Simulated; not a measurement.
**ThP (Fm-3m): phonon inputs changed**

Which inputs matter for the phonons of ThP (Fm-3m), and which break the run?

Program: an electronic-structure code. Level of theory: DFT PBEsol, scalar-relativistic, plane waves, PAW. Results are calculated unless marked as measured.

This is a report of a sequence of runs, with most program output left out.

## 1. The starting structure

The structure is cubic, space group Fm-3m (No. 225). Conventional cell: a = 5.824 Å, b = 5.824 Å, c = 5.824 Å, α = 90.00°, β = 90.00°, γ = 90.00°. Th has 6 P at 2.91 Å nearest. Nearest to P lie 6 Th at 2.91 Å. Farther neighbours are not listed.

Structure file:

```cif
data_structure
_symmetry_space_group_name_H-M 'Fm-3m'
_symmetry_Int_Tables_number 225
_cell_length_a 5.8240
_cell_length_b 5.8240
_cell_length_c 5.8240
_cell_angle_alpha 90.000
_cell_angle_beta 90.000
_cell_angle_gamma 90.000
_cell_volume 197.54
loop_
_atom_site_label
_atom_site_type_symbol
_atom_site_symmetry_multiplicity
_atom_site_Wyckoff_symbol
_atom_site_fract_x
_atom_site_fract_y
_atom_site_fract_z
_atom_site_occupancy
Th1 Th 4 b 0.50000 0.00000 0.00000 1
P1 P 4 a 0.00000 0.00000 0.00000 1
```

## 2. Zone-centre response

The zone centre comes first: it holds the modes that light can see, as far as symmetry allows. No field response is asked, since the mesh shows no gap.

Contents of input.yaml:

```yaml
crystal:
  lattice:
    - [0.0, 2.912, 2.912]
    - [2.912, 0.0, 2.912]
    - [2.912, 2.912, 0.0]
  atoms:
    - { symbol: Th, position: [0.5, 0.5, 0.5] }
    - { symbol: P, position: [0.0, 0.0, 0.0] }
kpoints:
  mp_grid: { grid: [12, 12, 12] }
hamiltonian:
  xc: pbesol
scf:
  occupations: { method: methfessel_paxton, width: 0.2 }
output:
  eigenvalues: true
phonons:
  method: dfpt
```

Started as:

```sh
$ dft run input.yaml --threads 4 --pin off --max-ram 16384MiB --backend cpu --events-out ev --progress --plain --runs-dir out
```

Wall time 3 s (4 threads of AMD EPYC 9R45, shared host); peak memory 0.77 GiB; 11 s of CPU time.

This step gave:

```
volume per atom                                         : 24.69 Å³
gap on the k-mesh                                       : 0 eV
sum-rule residual before enforcement                    : 8.13e-5 eV/Å²
point group                                             : m-3m
highest optical mode at the zone centre (no LO-TO term) : 282.9 cm⁻¹
lowest optical zone-centre mode                         : 282.9 cm⁻¹
```

Patterns of degenerate modes are one choice out of their space. Modes at Γ, with each element's share of the kinetic energy:

```csv
mode,frequency (cm⁻¹),symmetry,Th %,P %
1,0.0,acoustic,88,12
2,0.0,acoustic,88,12
3,0.0,acoustic,88,12
4,282.9,T1u,12,88
5,282.9,T1u,12,88
6,282.9,T1u,12,88
```

Displacements in mode 5 (282.9 cm⁻¹), the largest set to 1:
```
Th1  0.00  0.00 -0.13
P2   0.00  0.00  1.00
```

Before it was imposed, the acoustic sum rule was missed by 8.1e-5 eV/Å². Small misses are needed for a sound result but don't prove that mesh and cutoff are converged. The lowest optical mode is real, 283 cm⁻¹.

## 3. Response at finite wavevector

Stability and thermal properties need the whole zone. Linear response on a 4×4×4 q mesh gives force constants as far as a supercell of that size would.

input.yaml: that of step 2 with these lines changed.

```diff
@@ -18 +18,8 @@
   method: dfpt
+  qmesh: [4, 4, 4]
+  temperatures: { t_max: 400, t_step: 50 }
+  qpath:
+    path:
+      - [[0.0, 0.0, 0.0], [0.5, 0.0, 0.5], [0.625, 0.25, 0.625]]
+      - [[0.375, 0.375, 0.75], [0.0, 0.0, 0.0], [0.5, 0.5, 0.5], [0.5, 0.25, 0.75], [0.5, 0.0, 0.5]]
+    npoints: 10
```

Elapsed: 81 s, on 4 threads; peak memory 3.2 GiB.

Numbers from this step:

- sum-rule residual before enforcement: 7.91e-5 eV/Å²
- lowest frequency on the path: 0 cm⁻¹
- highest frequency on the path or at a solved wavevector: 294.6 cm⁻¹
- mean frequency: 180.7 cm⁻¹
- Debye temperature (second moment): 379 K
- logarithmic mean frequency: 152.5 cm⁻¹
- lowest mode on the q mesh (acoustic modes at Γ apart): 50.87 cm⁻¹
- zero-point energy per atom: 33.6 meV
- heat capacity at 300 K: 23.10 J/(mol atoms K)
- vibrational entropy at 300 K: 33.70 J/(mol atoms K)
- edges of the widest gap between branches, on path and mesh: 111.7, 262 cm⁻¹

Frequencies (cm⁻¹) solved at each irreducible wavevector; negative means imaginary. Frequencies by wavevector, by row:

```csv
q in reciprocal lattice units,star,mode 1,mode 2,mode 3,mode 4,mode 5,mode 6
0 0 0,1,0,0,0,282.9,282.9,282.9
0 0 0.25,8,69.4,69.4,87,278.6,278.6,283.1
0 0 -0.5,4,95.4,95.4,111.7,268,268,294.6
0 0.25 0.25,6,50.9,50.9,99.2,270.4,270.4,284.7
0 0.25 -0.5,24,88.5,91,100.8,269,269.8,279.6
0 0.25 -0.25,12,69.3,94,107.3,262.5,275.2,288.1
0 -0.5 -0.5,3,78.5,78.5,95.1,267.1,267.1,268.9
0.25 -0.5 -0.25,6,87.7,87.7,101.3,267,267,281
```

Symmetry leaves 8 wavevectors to solve. The lowest mode among them, the acoustic zeros apart, lies at q = (0, 0.25, 0.25) and is real, 50.9 cm⁻¹.

## 4. Test: a supercell key

The change under test: a supercell key. Against the base run the input also has no q mesh and a cap on SCF iterations.

input.yaml, the sections that differ from step 3:

```yaml
scf:
  occupations: { method: methfessel_paxton, width: 0.2 }
  max_iter: 50
phonons:
  method: dfpt
  supercell: [2, 2, 2]
# crystal, kpoints, hamiltonian, output: as in step 3
```

Elapsed: 0.02 s, on 4 threads; peak memory 0.043 GiB.

The program refused the input before any cycle.

The program's message: “Error: invalid value for `phonons.supercell`: set with method: dfpt — a finite-displacement knob: the key is read under method: fd alone, which displaces atoms in that supercell; dfpt displaces nothin …”

The fault put into the input: a supercell asked of linear response.

## 5. Test: listed wavevectors

The change under test: listed wavevectors. Wavevectors can be solved one by one, with no interpolation.

input.yaml: that of step 4 with these lines changed.

```diff
@@ -14,3 +14,2 @@
   occupations: { method: methfessel_paxton, width: 0.2 }
-  max_iter: 50
 output:
@@ -19,2 +18,2 @@
   method: dfpt
-  supercell: [2, 2, 2]
+  qpoints: [[0.5, 0, 0], [0.5, 0.5, 0], [0.25, 0, 0]]
```

Run time: 23 s. Hardware: 4 threads; peak memory 1.9 GiB.

Frequencies (cm⁻¹) solved at each listed wavevector; negative means imaginary. Points related by symmetry give equal rows. Frequencies by wavevector, by row:

```csv
q in reciprocal lattice units,mode 1,mode 2,mode 3,mode 4,mode 5,mode 6
0.5 0 0,95.4,95.4,111.7,268,268,294.6
0.5 0.5 0,78.5,78.5,95.1,267.1,267.1,268.9
0.25 0 0,69.4,69.4,87,278.6,278.6,283.1
```

Patterns of degenerate modes are one choice out of their space. The modes at Γ (shares of kinetic energy by element, %):

```csv
mode,frequency (cm⁻¹),symmetry,Th %,P %
1,0.0,acoustic,88,12
2,0.0,acoustic,88,12
3,0.0,acoustic,88,12
4,282.9,T1u,12,88
5,282.9,T1u,12,88
6,282.9,T1u,12,88
```

Solved one by one, the lowest modes are 95.4 cm⁻¹ at q = (0.5, 0, 0), 78.5 cm⁻¹ at q = (0.5, 0.5, 0) and 69.4 cm⁻¹ at q = (0.25, 0, 0).

## 6. Results

| Quantity | Value |
| --- | --- |
| highest optical mode at the zone centre (no LO-TO term), base | 283 cm⁻¹ |
| lowest optical zone-centre mode, base | 283 cm⁻¹ |
| highest optical mode at the zone centre (no LO-TO term), listed wavevectors | 283 cm⁻¹ |
| lowest optical zone-centre mode, listed wavevectors | 283 cm⁻¹ |

**Reading.** With a supercell key the run was refused at the start: a supercell asked of linear response. Solved one by one, the lowest modes are 95.4 cm⁻¹ at q = (0.5, 0, 0), 78.5 cm⁻¹ at q = (0.5, 0.5, 0) and 69.4 cm⁻¹ at q = (0.25, 0, 0). The volume was held at that of the database entry and not relaxed, so the modes belong to a cell under -1.42 GPa at this level. With no gap, or one that is small against the smearing, the frequencies hang on the k mesh and the smearing, most of all near Kohn anomalies. The phonon runs are without spin polarisation, although the cell has an odd electron count. Spin-orbit coupling is left out, which can matter for the heavy elements here. These are harmonic frequencies at zero temperature: anharmonic shifts, linewidths and thermal expansion are left out.

[Logs are printed without paths, hosts, clocks, repeated set-up lines and the standing remarks that a program may print on its own settings, such as how far it seeks lower states.]

[Hosts, paths, dates, database ids (printed as entryN), source tags and the programs' standing remarks are cut or masked in the printed files.]
